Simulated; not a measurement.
# Magnetic state of V2CoS4 from several starts

Does V2CoS4 prefer parallel or opposed moments?

Method: PBEsol with U = 3.5 eV on Co d and U = 3.2 eV on V d; plane-wave spin-polarised DFT, collinear, default PAW files, self-consistent single point.

**1. Set-up**

The structure is monoclinic, space group C2/m (No. 12). Conventional cell: a = 12.239 Å, b = 3.262 Å, c = 5.812 Å, α = 90.00°, β = 116.63°, γ = 90.00°. V has 6 S at 2.29 to 2.55 Å nearest. Co has 6 S at 2.33 to 2.38 Å nearest. Nearest to S lie 2 Co at 2.38 Å and 3 V at 2.45 to 2.55 Å. Nearest to S lie 3 V at 2.29 to 2.30 Å and 1 Co at 2.33 Å. Farther neighbours and most contacts between anions are not listed.

**2. Order 1, typed as ferro +++**

The first start has every moment pointing the same way.

Input file input.yaml:

```yaml
crystal:
  lattice:
    - [6.1192819888, -1.63110074, 0.0]
    - [6.1192819888, 1.63110074, 0.0]
    - [-2.6051933378, 0.0, 5.1953305804]
  atoms:
    - { symbol: V, position: [0.74307594, 0.74307594, 0.68899794], spin: 2.0 }
    - { symbol: V, position: [0.25692406, 0.25692406, 0.31100206], spin: 2.0 }
    - { symbol: Co, position: [0.0, 0.0, 0.0], spin: 3.0 }
    - { symbol: S, position: [0.63722479, 0.63722479, 0.97976841] }
    - { symbol: S, position: [0.36277521, 0.36277521, 0.02023159] }
    - { symbol: S, position: [0.89196851, 0.89196851, 0.55162818] }
    - { symbol: S, position: [0.10803149, 0.10803149, 0.44837182] }
magnetization:
  spin_polarized: true
kpoints:
  mp_grid: { grid: [10, 10, 6] }
hamiltonian:
  xc: pbesol
  hubbard:
    sites: [{ species: Co, l: d, u_eff: 3.5 }, { species: V, l: d, u_eff: 3.2 }]
    projectors: ortho-atomic
scf:
  occupations: { method: fermi_dirac, width: 0.1 }
checkpoint:
  write: ground.run
  compress: false
  write_wavefunctions: false
  write_every: 100000
```

Run with:

```bash
> dft run input.yaml --threads 4 --pin off --max-ram 8192MiB --backend cpu --events-out ev --progress --plain --runs-dir out
```

Numbers of over 12 decimals in the logs are rounded to 6 here.

Log:

```text
Engine: dft, aarch64-unknown-linux-gnu
Pseudopotentials: kind: paw
Pseudopotential: V, paw, valence charge 13, recommended cutoff 420 eV (normal), V.paw
Pseudopotential: Co, paw, valence charge 17, recommended cutoff 420 eV (normal), Co.paw
Pseudopotential: S, paw, valence charge 6, recommended cutoff 420 eV (normal), S.paw
Functional definition: PBEsol
  exchange = pbesol_x
  correlation = pbesol_c
Crystal: 7 atoms, lattice volume = 103.711 Å³
Basis set: ecut = 420 eV, 2031 PW (Γ)
Bands: 45, of which v1, the nominal top of the filled ones, is band 34 counted from 1 (33 counted from 0)
Symmetry: 4 space group operations
Space group: C2/m (ITA 12), of the structure as read, at distance tolerance 4.7e-5 Å
Magnetic group: BNS 12.58 (UNI 65), of the structure as read, at distance tolerance 4.7e-5 Å
k-points: 172 of 600
Non-local potential: V, projectors of the file, l = 0: 3, l = 1: 2, l = 2: 3, l = 3: 1
Non-local potential: Co, projectors of the file, l = 0: 3, l = 1: 2, l = 2: 3, l = 3: 1
Non-local potential: S, projectors of the file, l = 0: 2, l = 1: 2, l = 2: 2
PAW form: soft (Blöchl's): semilocal exchange-correlation on the pseudo side does not see the compensation charge
PAW frozen core: V, regenerated for the run's functional, and the local potential with it (the file was generated under x = pbe(κ = 0.804, μ = 0.219515), c = pbe(β = 0.066725))
PAW frozen core: Co, regenerated for the run's functional, and the local potential with it (the file was generated under x = pbe(κ = 0.804, μ = 0.219515), c = pbe(β = 0.066725))
PAW frozen core: S, regenerated for the run's functional, and the local potential with it (the file was generated under x = pbe(κ = 0.804, μ = 0.219515), c = pbe(β = 0.066725))
PAW one-centre angular grid: V, 590 points (default); XC on 64 Gauss nodes
PAW one-centre angular grid: Co, 590 points (default); XC on 64 Gauss nodes
PAW one-centre angular grid: S, 110 points (default); XC on 64 Gauss nodes
Initial density: superposition of atomic densities (chi_scale 0.1, normalization cell, long waves kept (reshape's long-wave potential 0.05 eV rms))
Starting moments: Σ|m| = 7 μB on 3 of 7 sites
Initial wavefunctions: pseudopotential atomic-orbital guess
Functional: x = pbesol(κ = 0.804, μ = 0.123457), c = pbesol(β = 0.046)
SCF iter   1: F=—  HF=-14407.804587 eV  |F-HF|=—  |Δ(HF+E_count)|=         —  Δρ=1.90e-1 (↑1.31e-1 ↓1.90e-1)  dr2=1.52e2  dr2_m=1.85e0  M=7.806 μB ∫|m|=8.852 μB  β_m=1.00  ethr=3.10e-3  ⟨swp⟩=7.1  Hψ=62795  notcnv=0
preconditioner: auto → Kerker (q_TF=auto, 2.537 Å⁻¹)  [metal: Δε(μ)=0.004 eV  Ē_g=8.183 eV  σ=0.100 eV  W_gap=0.01  n_scr=34 (ndim 8)  ℏωp=23.9 eV  f_vac=0.000  D(μ)=4.61/eV (n_scr^D=38)]
spin=Collinear: Kerker preconditioning applied to the charge; magnetization (m = ρ↑ − ρ↓) channel mixes plain (no charge-response kernel on spin).
SCF iter   2: F=—  HF=-14405.913926 eV  |F-HF|=—  |Δ(HF+E_count)|=    1.89e0  Δρ=3.03e-1 (↑1.06e-1 ↓3.03e-1)  dr2=9.27e1  dr2_m=2.20e1  M=2.477 μB ∫|m|=3.571 μB  β_m=0.30  ethr=3.10e-3  ⟨swp⟩=4.0  Hψ=45560  notcnv=0  defer=285
SCF iter   3: F=—  HF=-14400.042970 eV  |F-HF|=—  |Δ(HF+E_count)|=    5.87e0  Δρ=3.74e-2 (↑2.69e-2 ↓3.74e-2)  dr2=3.32e0  dr2_m=5.95e-1  M=5.558 μB ∫|m|=6.390 μB  β_m=0.30  ethr=3.10e-3  ⟨swp⟩=3.0  Hψ=39826  notcnv=0  defer=407
SCF iter   4: F=—  HF=-14400.147423 eV  |F-HF|=—  |Δ(HF+E_count)|=   1.04e-1  Δρ=3.31e-2 (↑3.31e-2 ↓2.05e-2)  dr2=3.86e0  dr2_m=2.48e-1  M=6.137 μB ∫|m|=7.074 μB  β_m=0.30  ethr=3.10e-3  ⟨swp⟩=2.4  Hψ=26948  notcnv=0  defer=297
SCF iter   5: F=—  HF=-14400.312907 eV  |F-HF|=—  |Δ(HF+E_count)|=   1.65e-1  Δρ=3.21e-2 (↑1.76e-2 ↓3.21e-2)  dr2=4.66e-1  dr2_m=5.51e-1  M=5.578 μB ∫|m|=6.528 μB  β_m=0.30  ethr=3.10e-3  ⟨swp⟩=2.2  Hψ=22837  notcnv=0  defer=296
SCF iter   6: F=—  HF=-14400.595551 eV  |F-HF|=—  |Δ(HF+E_count)|=   2.83e-1  Δρ=2.80e-2 (↑1.32e-2 ↓2.80e-2)  dr2=3.68e-1  dr2_m=3.85e-1  M=5.509 μB ∫|m|=6.543 μB  β_m=0.30  ethr=6.96e-4  ⟨swp⟩=2.0  Hψ=19555  notcnv=0  defer=290
SCF iter   7: F=—  HF=-14400.831036 eV  |F-HF|=—  |Δ(HF+E_count)|=   2.35e-1  Δρ=2.39e-2 (↑2.39e-2 ↓1.88e-2)  dr2=1.40e0  dr2_m=9.56e-2  M=5.994 μB ∫|m|=7.042 μB  β_m=0.30  ethr=5.49e-4  ⟨swp⟩=2.5  Hψ=22908  notcnv=0  defer=294
SCF iter   8: F=—  HF=-14400.903532 eV  |F-HF|=—  |Δ(HF+E_count)|=   7.25e-2  Δρ=1.62e-2 (↑1.62e-2 ↓9.52e-3)  dr2=4.47e-1  dr2_m=6.23e-2  M=5.933 μB ∫|m|=7.007 μB  β_m=0.30  ethr=5.49e-4  ⟨swp⟩=1.7  Hψ=19351  notcnv=0  defer=294
SCF iter   9: F=—  HF=-14400.959791 eV  |F-HF|=—  |Δ(HF+E_count)|=   5.63e-2  Δρ=1.01e-2 (↑1.01e-2 ↓5.03e-3)  dr2=4.49e-2  dr2_m=5.01e-2  M=5.815 μB ∫|m|=6.913 μB  β_m=0.30  ethr=5.49e-4  ⟨swp⟩=2.0  Hψ=18467  notcnv=0  defer=293
Mixer restart at iter 9: flushing history
spin-set hold released at iteration 9 (site moments contracting): the magnetisation degrees of freedom join the quasi-Newton model from the next iteration; the mixer history was flushed
[...]
SCF 1 converged in 73 iterations: F = -14401.240026 eV  dr2 = 7.62e-8
  greatest PAW one-centre occupation: 1.003 electrons in one spin orbital (limit 2), on the Co atom at site 2 (counted from 0), in its partial waves of l = 1
Symmetry: 1 space group operations
k-points: 304 of 600 (time reversal used)
[...]
preconditioner: auto → Kerker (q_TF=auto, 2.537 Å⁻¹)  [metal: Δε(μ)=0.007 eV  Ē_g=8.202 eV  σ=0.100 eV  W_gap=0.02  n_scr=34 (ndim 8)  ℏωp=23.9 eV  f_vac=0.000  D(μ)=4.62/eV (n_scr^D=38)]
spin=Collinear: Kerker preconditioning applied to the charge; magnetization (m = ρ↑ − ρ↓) channel mixes plain (no charge-response kernel on spin).
[...]
SCF iter  11: F=—  HF=-14401.239321 eV  |F-HF|=—  |Δ(HF+E_count)|=   2.26e-1  Δρ=1.41e-3 (↑1.33e-3 ↓1.41e-3)  dr2=7.72e-3  dr2_m=8.43e-4  M=5.001 μB ∫|m|=6.510 μB  β_m=0.61  ethr=7.46e-5  ⟨swp⟩=2.8  Hψ=59154  notcnv=0  defer=653
SCF iter  12: F=—  HF=-14401.239865 eV  |F-HF|=—  |Δ(HF+E_count)|=   5.43e-4  Δρ=8.26e-4 (↑8.26e-4 ↓4.65e-4)  dr2=2.24e-3  dr2_m=1.10e-4  M=5.001 μB ∫|m|=6.520 μB  β_m=0.59  ethr=1.15e-5  ⟨swp⟩=2.2  Hψ=37130  notcnv=0  defer=598
SCF iter  13: F=—  HF=-14401.239943 eV  |F-HF|=—  |Δ(HF+E_count)|=   7.89e-5  Δρ=5.02e-4 (↑4.31e-4 ↓5.02e-4)  dr2=7.84e-4  dr2_m=2.78e-5  M=5.001 μB ∫|m|=6.513 μB  β_m=0.68  ethr=3.35e-6  ⟨swp⟩=2.1  Hψ=38026  notcnv=0  defer=598
SCF iter  14: F=—  HF=-14401.239972 eV  |F-HF|=—  |Δ(HF+E_count)|=   2.85e-5  Δρ=1.65e-4 (↑1.65e-4 ↓1.29e-4)  dr2=8.59e-5  dr2_m=1.07e-5  M=5.001 μB ∫|m|=6.513 μB  β_m=0.78  ethr=1.17e-6  ⟨swp⟩=2.2  Hψ=39680  notcnv=0  defer=598
SCF iter  15: F=—  HF=-14401.240037 eV  |F-HF|=—  |Δ(HF+E_count)|=   6.47e-5  Δρ=3.60e-4 (↑3.60e-4 ↓2.35e-4)  dr2=3.03e-4  dr2_m=5.30e-6  M=5.001 μB ∫|m|=6.511 μB  β_m=0.89  ethr=1.28e-7  ⟨swp⟩=2.0  Hψ=38235  notcnv=0  defer=598  recentre
SCF iter  16: F=—  HF=-14401.240026 eV  |F-HF|=—  |Δ(HF+E_count)|=   1.06e-5  Δρ=1.79e-4 (↑1.79e-4 ↓6.49e-5)  dr2=7.13e-5  dr2_m=5.55e-6  M=5.001 μB ∫|m|=6.512 μB  β_m=0.64  ethr=1.28e-7  ⟨swp⟩=2.1  Hψ=36532  notcnv=0  defer=598
SCF iter  17: F=—  HF=-14401.240024 eV  |F-HF|=—  |Δ(HF+E_count)|=   1.76e-6  Δρ=5.92e-5 (↑5.92e-5 ↓3.83e-5)  dr2=6.58e-6  dr2_m=3.66e-7  M=5.001 μB ∫|m|=6.511 μB  β_m=0.80  ethr=1.06e-7  ⟨swp⟩=1.6  Hψ=28265  notcnv=0  defer=598
SCF iter  18: F=—  HF=-14401.240025 eV  |F-HF|=—  |Δ(HF+E_count)|=   1.26e-6  Δρ=3.32e-5 (↑3.32e-5 ↓1.83e-5)  dr2=1.92e-6  dr2_m=1.14e-7  M=5.001 μB ∫|m|=6.511 μB  β_m=0.90  ethr=9.82e-9  ⟨swp⟩=1.0  Hψ=26767  notcnv=0  defer=598
SCF iter  19: F=—  HF=-14401.240026 eV  |F-HF|=—  |Δ(HF+E_count)|=   3.15e-7  Δρ=9.29e-6 (↑9.29e-6 ↓6.23e-6)  dr2=2.02e-7  dr2_m=8.62e-9  M=5.001 μB ∫|m|=6.511 μB  β_m=0.95  ethr=2.86e-9  ⟨swp⟩=2.1  Hψ=34834  notcnv=0  defer=598
SCF iter  20: F=-14401.240026 eV  HF=-14401.240026 eV  |F-HF|=1.05e-8  |Δ(HF+E_count)|=   3.91e-8  Δρ=2.63e-6 (↑2.63e-6 ↓1.86e-6)  dr2=2.44e-8  dr2_m=2.14e-9  M=5.001 μB ∫|m|=6.511 μB  ethr=1.49e-10  ⟨swp⟩=2.0  Hψ=50269  notcnv=0
SCF 2 converged in 20 iterations: F = -14401.240026 eV  dr2 = 2.44e-8
an SCF from ferromagnetic starting moments (2.00, 2.00, 3.00, 0.00, 0.00, 0.00, 0.00 Bohr magnetons, atom by atom) closed no lower than the state that the run had reached (-0.00 meV in free energy), which stands; the SCF set out from the atoms and, under a Hubbard term, can stand on another filling of the shells than the run's state, so that by this SCF it is not known whether that order lies lower
SCF converged after 73 iterations
Magnetization: 5.0013 μB (36.0007 up, 30.9993 down)
Absolute magnetization: 6.5105 μB (∫|ρ↑−ρ↓|, with the PAW one-centre terms)
Spin contamination: 0.4041 ħ² per cell (⟨S²⟩ above its minimum at these occupations)
Per-site moments (μB) at R_I (Å): [(1.778855, 0.946254), (1.778855, 0.946254), (1.255865, 0.962993), (-0.148904, 0.982396), (-0.148904, 0.982396), (-0.151283, 0.946254), (-0.151283, 0.946254)]
Free energy (F): -14401.240026 eV
Harris-Foulkes:  -14401.240026 eV  (|F-HF|=6.84e-8)
Internal energy: -14401.176906 eV  (E = F + TS)
E sigma→0 (E₀):  -14401.208466 eV
Entropy (-TS):   -0.063119 eV (-9.017 meV/atom)
Fermi energy:    11.615518 eV
--- Per-component energies (eV) ---
  E_band       = -679.684948
  E_kinetic    = 1561.010419
  E_local      = -7184.463473  (includes V_loc(G=0)·N_el)
  E_nonlocal   = 496.453941
  E_hartree    = 3130.513450
  E_xc         = -803.599830
  E_vxc        = -886.925985  (∫ρ·V_xc dr)
  E_hubbard    = 6.554587  (on-site DFT+U / exact-exchange correction)
  E_vhub       = -12.895728  (the Hubbard potential's part of the band-sum identity)
  E_paw        = -6000.577847  (= ΣΔE_a)
  E_vpaw       = -913.893504  (= ΣTr[D̂ρ^β])
  E_aug_tail   = 0.000545  (compensation charges beyond the density's cutoff)
  E_ewald      = -5607.804274
  E_core_change = 0.735575  (= ΣΔE_core)
  E_smearing   = -0.063119  (= −TS)
  E_closure    = 0.000000  (closes the sum)
  Σ components = -14401.240026   (vs F -14401.240026, Δ=0.00e0)
Occupation matrices written to <dir>
```

Run time: 5.1 min. Hardware: 4 threads of Arm Neoverse V2, shared host; peak memory 2.4 GiB; 20 min of CPU time.

Site moment by atom:

```csv
atom,site moment (μB)
V1,1.78
V2,1.78
Co3,1.26
S4,-0.15
S5,-0.15
S6,-0.15
S7,-0.15
```

The run ends ferromagnetic, with moments up to 1.78 μB.

**3. Order 2, typed as ferri +−+**

Now an order with opposed moments, at the same cutoff and smearing.

To compare like with like, the orbital state of the lowest run so far is carried over.

Input file input.yaml:

```yaml
crystal:
  lattice:
    - [6.1192819888, -1.63110074, 0.0]
    - [6.1192819888, 1.63110074, 0.0]
    - [-2.6051933378, 0.0, 5.1953305804]
  atoms:
    - { symbol: V, position: [0.74307594, 0.74307594, 0.68899794], spin: 2.0 }
    - { symbol: V, position: [0.25692406, 0.25692406, 0.31100206], spin: -2.0 }
    - { symbol: Co, position: [0.0, 0.0, 0.0], spin: 3.0 }
    - { symbol: S, position: [0.63722479, 0.63722479, 0.97976841] }
    - { symbol: S, position: [0.36277521, 0.36277521, 0.02023159] }
    - { symbol: S, position: [0.89196851, 0.89196851, 0.55162818] }
    - { symbol: S, position: [0.10803149, 0.10803149, 0.44837182] }
magnetization:
  spin_polarized: true
kpoints:
  mp_grid: { grid: [10, 10, 6] }
hamiltonian:
  xc: pbesol
  hubbard:
    occupation_matrices:
      a0_more:
        matrix:
          - [0.8648, 0.0121, 0.0, 0.1278, 0.0]
          - [0.0121, 0.4815, 0.0, -0.1427, 0.0]
          - [0.0, 0.0, 0.405, 0.0, 0.0919]
          - [0.1278, -0.1427, 0.0, 0.6511, 0.0]
          - [0.0, 0.0, 0.0919, 0.0, 0.6449]
      a0_less:
        matrix:
          - [0.0753, -0.0225, 0.0, -0.0251, 0.0]
          - [-0.0225, 0.1841, 0.0, 0.0647, 0.0]
          - [0.0, 0.0, 0.2261, 0.0, -0.072]
          - [-0.0251, 0.0647, 0.0, 0.1614, 0.0]
          - [0.0, 0.0, -0.072, 0.0, 0.1242]
      a1_more:
        matrix:
          - [0.8648, 0.0121, 0.0, 0.1278, 0.0]
          - [0.0121, 0.4815, 0.0, -0.1427, 0.0]
          - [0.0, 0.0, 0.405, 0.0, 0.0919]
          - [0.1278, -0.1427, 0.0, 0.6511, 0.0]
          - [0.0, 0.0, 0.0919, 0.0, 0.6449]
      a1_less:
        matrix:
          - [0.0753, -0.0225, 0.0, -0.0251, 0.0]
          - [-0.0225, 0.1841, 0.0, 0.0647, 0.0]
          - [0.0, 0.0, 0.2261, 0.0, -0.072]
          - [-0.0251, 0.0647, 0.0, 0.1614, 0.0]
          - [0.0, 0.0, -0.072, 0.0, 0.1242]
      a2_more:
        matrix:
          - [0.8425, 0.0218, 0.0, -0.0016, 0.0]
          - [0.0218, 0.9617, 0.0, 0.0041, 0.0]
          - [0.0, 0.0, 0.969, 0.0, -0.0147]
          - [-0.0016, 0.0041, 0.0, 0.9701, 0.0]
          - [0.0, 0.0, -0.0147, 0.0, 0.8337]
      a2_less:
        matrix:
          - [0.2178, 0.0596, 0.0, 0.008, 0.0]
          - [0.0596, 0.9262, 0.0, 0.0168, 0.0]
          - [0.0, 0.0, 0.9629, 0.0, -0.0586]
          - [0.008, 0.0168, 0.0, 0.9648, 0.0]
          - [0.0, 0.0, -0.0586, 0.0, 0.229]
    sites:
      - { site: 0, l: d, u_eff: 3.2, starting_ns: [{ spin: up, occupation_matrix: a0_more }, { spin: down, occupation_matrix: a0_less }] }
      - { site: 1, l: d, u_eff: 3.2, starting_ns: [{ spin: up, occupation_matrix: a1_less }, { spin: down, occupation_matrix: a1_more }] }
      - { site: 2, l: d, u_eff: 3.5, starting_ns: [{ spin: up, occupation_matrix: a2_more }, { spin: down, occupation_matrix: a2_less }] }
    projectors: ortho-atomic
scf:
  occupations: { method: fermi_dirac, width: 0.1 }
  lower_state_search: "off"
checkpoint:
  write: ground.run
  compress: false
  write_wavefunctions: false
  write_every: 100000
output:
  write_density: true
  write_potential: true
  elf: true
  volumetric_format: npy
```

Log:

```text
[...]
Crystal: 7 atoms, lattice volume = 103.711 Å³
Basis set: ecut = 420 eV, 2031 PW (Γ)
Bands: 45, of which v1, the nominal top of the filled ones, is band 34 counted from 1 (33 counted from 0)
Symmetry: 2 space group operations
[...]
k-points: 172 of 600 (time reversal used)
[...]
Starting moments: Σ|m| = 7 μB on 3 of 7 sites
[...]
SCF iter   1: F=—  HF=-14406.797019 eV  |F-HF|=—  |Δ(HF+E_count)|=         —  Δρ=1.51e-1 (↑1.37e-1 ↓1.51e-1)  dr2=1.22e2  dr2_m=6.82e-1  M=3.083 μB ∫|m|=8.265 μB  β_m=1.00  ethr=3.10e-3  ⟨swp⟩=7.1  Hψ=63689  notcnv=0
[...]
SCF iter  23: F=-14401.181262 eV  HF=-14401.181262 eV  |F-HF|=3.22e-8  |Δ(HF+E_count)|=   1.49e-8  Δρ=3.54e-6 (↑3.42e-6 ↓3.54e-6)  dr2=3.98e-8  dr2_m=1.12e-9  M=1.012 μB ∫|m|=5.145 μB  ethr=1.49e-10  ⟨swp⟩=2.0  Hψ=28456  notcnv=0
SCF 1 converged in 23 iterations: F = -14401.181262 eV  dr2 = 3.98e-8
[...]
SCF converged after 23 iterations
Magnetization: 1.0120 μB (34.0060 up, 32.9940 down)
Absolute magnetization: 5.1436 μB (∫|ρ↑−ρ↓|, with the PAW one-centre terms)
[...]
Per-site moments (μB) at R_I (Å): [(1.421490, 0.946254), (-1.388452, 0.946254), (1.266461, 0.962993), (-0.055639, 0.982396), (-0.109716, 0.982396), (-0.00799236, 0.946254), (-0.061901, 0.946254)]
Free energy (F): -14401.181262 eV
[...]
Internal energy: -14401.125546 eV  (E = F + TS)
E sigma→0 (E₀):  -14401.153404 eV
Entropy (-TS):   -0.055716 eV (-7.959 meV/atom)
Fermi energy:    11.636799 eV
[...]
--- Specified on-site occupations, and those of the state reported ---
  electrons in the specified blocks: 15.5145 specified, 15.4925 found
  site 0 (l=d) ↑: largest change of an orbital's occupation 0.5428; electrons 3.0473 specified, 2.7821 found; spectral distance 0.3451
  site 1 (l=d) ↓: largest change of an orbital's occupation 0.5368; electrons 3.0473 specified, 2.7655 found; spectral distance 0.4009
[...]
--- Band table (eV; the first three rows and the last of 344) ---
  k-point 0 ↑: bands = [... 30 lower, 10.7328, 11.2552, 11.2788, 11.5001, 11.5143, 12.2320, 13.1403, 13.8733, ... 7 higher]
  k-point 1 ↑: bands = [... 30 lower, 10.1320, 11.0638, 11.2519, 11.5293, 11.7087, 12.2097, 13.1356, 13.7440, ... 7 higher]
  k-point 2 ↑: bands = [... 30 lower, 10.0309, 10.6723, 11.0290, 11.5078, 11.5409, 12.1300, 13.2065, 13.7081, ... 7 higher]
  k-point 171 ↓: bands = [... 30 lower, 10.4248, 10.5361, 11.1455, 12.4744, 12.7957, 13.4352, 13.4959, 14.4820, ... 7 higher]
Occupation matrices written to <dir>
```

Wall time 82 s (4 threads); peak memory 1.5 GiB.

Site moment by atom:

```csv
atom,site moment (μB)
V1,1.42
V2,-1.39
Co3,1.27
S4,-0.06
S5,-0.11
S6,-0.01
S7,-0.06
```

The program warns that the typed orbital occupations were not kept in this run.

The run ends ferrimagnetic, with moments up to 1.42 μB, 8.39 meV an atom above the first run in free energy.

Spin density in the ac plane of the conventional cell at fractional y = 0.000, with atoms of V and Co and S within 0.2 Å of it.

Values in e/Å³, 9 rows by 16 columns, each cell a mean:
```
 0.6  0.0  0.0  0.0  0.0  0.0  0.0  0.0  0.0  0.0  0.0  0.0  0.1  0.0  0.0  0.9
 0.0  0.0  0.0  0.0  0.0  0.0  0.0  0.0  0.0  0.0  0.0  0.1  0.5  0.0  0.0  0.1
 0.0  0.0  0.0  0.0  0.0  0.0  0.0  0.0  0.0  0.0  0.0  0.8  0.9  0.0  0.0  0.0
 0.0  0.0  0.0  0.0  0.0  0.0  0.0  0.0  0.0  0.0  0.0  0.7  0.2  0.0  0.0  0.0
 0.0  0.0  0.0  0.0 -0.3 -0.1  0.0  0.0  0.0  0.0  0.0  0.1  0.0  0.0  0.0  0.0
 0.0  0.0  0.0 -0.2 -1.0  0.0  0.0  0.0  0.0  0.0  0.0  0.0  0.0  0.0  0.0  0.0
 0.0  0.0  0.0 -0.5 -0.9  0.0  0.0  0.0  0.0  0.0  0.0  0.0  0.0  0.0  0.0  0.0
 0.2  0.0  0.0 -0.3 -0.1  0.0  0.0  0.0  0.0  0.0  0.0  0.0  0.0  0.0  0.0  0.0
 1.8  0.0  0.0  0.0  0.0  0.0  0.0  0.0  0.0  0.0  0.0  0.0  0.0  0.0  0.0  0.5
```
Columns run along a (12.2 Å), rows up along c (5.8 Å), edges of the conventional cell, whose origin can differ from the input's. Atoms in or near the plane, at fractional coordinates: V at (0.74, 0.69), V at (0.26, 0.31), Co at (0.00, 0.00), S at (0.64, 0.98), S at (0.36, 0.02), S at (0.89, 0.55), S at (0.11, 0.45).

Valence density in the ac plane of the conventional cell at fractional y = 0.000, with atoms of V and Co and S within 0.2 Å of it. It is the smooth field of the valence electrons, not physical close to the nuclei.

Values in e/Å³, 9 rows by 16 columns, each cell a mean:
```
 8  0  0  0  1  1  1  0  0  1  1  1  0  0  0 10
 0  0  0  0  0  0  0  0  0  1  1  1  2  0  0  1
 0  0  0  0  0  0  0  0  0  0  0  7  9  1  1  1
 0  0  1  0  0  0  0  0  0  0  0  5  2  1  1  1
 0  1  1  1  1  0  0  0  0  0  0  0  0  1  1  0
 1  1  1  2  8  1  0  0  0  0  0  0  0  1  0  0
 0  1  0  6  8  0  0  0  0  0  0  0  0  0  0  0
 1  0  0  1  1  1  1  0  0  0  1  1  0  0  0  0
20  1  0  0  0  1  1  0  0  1  1  1  0  0  0  8
```
Columns run along a (12.2 Å), rows up along c (5.8 Å), edges of the conventional cell, whose origin can differ from the input's. Atoms in or near the plane, at fractional coordinates: V at (0.74, 0.69), V at (0.26, 0.31), Co at (0.00, 0.00), S at (0.64, 0.98), S at (0.36, 0.02), S at (0.89, 0.55), S at (0.11, 0.45).

ELF in the ac plane of the conventional cell at fractional y = 0.000, with atoms of V and Co and S within 0.2 Å of it. It is the smooth field of the valence electrons, not physical close to the nuclei.

Ten even steps from '0' (0.01) to '9' (0.95), each cell a mean:
```
8421100037743674126851377311111259
3211000147887641137876885111111234
1100000147876310036889852353012111
2100001135542000014787424774125554
4101233222210000001332137774368887
4125776422110000000000157753576688
3268777632111110000000036524751387
2686357621111110000011023237721586
4871167324410100000011111257766862
6863575257620000000011111246788632
7988863577620111000000011234554202
5787623677413554100000123222210002
2233212674258987410012567520000001
2111101332589888510136788620000012
6531111114884478411466678510001124
9731111026730377313762167410111148
```
Columns run along a (12.2 Å), rows up along c (5.8 Å), edges of the conventional cell, whose origin can differ from the input's. Atoms in or near the plane, at fractional coordinates: V at (0.74, 0.69), V at (0.26, 0.31), Co at (0.00, 0.00), S at (0.64, 0.98), S at (0.36, 0.02), S at (0.89, 0.55), S at (0.11, 0.45).

(Continued in part 2 of 3.)

[Logs and program files are shortened in this print: banners, set-up blocks, solver, clock and traceback lines can be left out without a mark of their own.]

[Logs are printed without paths, hosts, clocks, repeated set-up lines and the standing remarks that a program may print on its own settings, such as how far it seeks lower states.]

[Hosts, paths, dates, database ids (printed as entryN), source tags and the programs' standing remarks are cut or masked in the printed files.]

[Where a cell is said to come from a database of computed structures, the database is the Materials Project.]
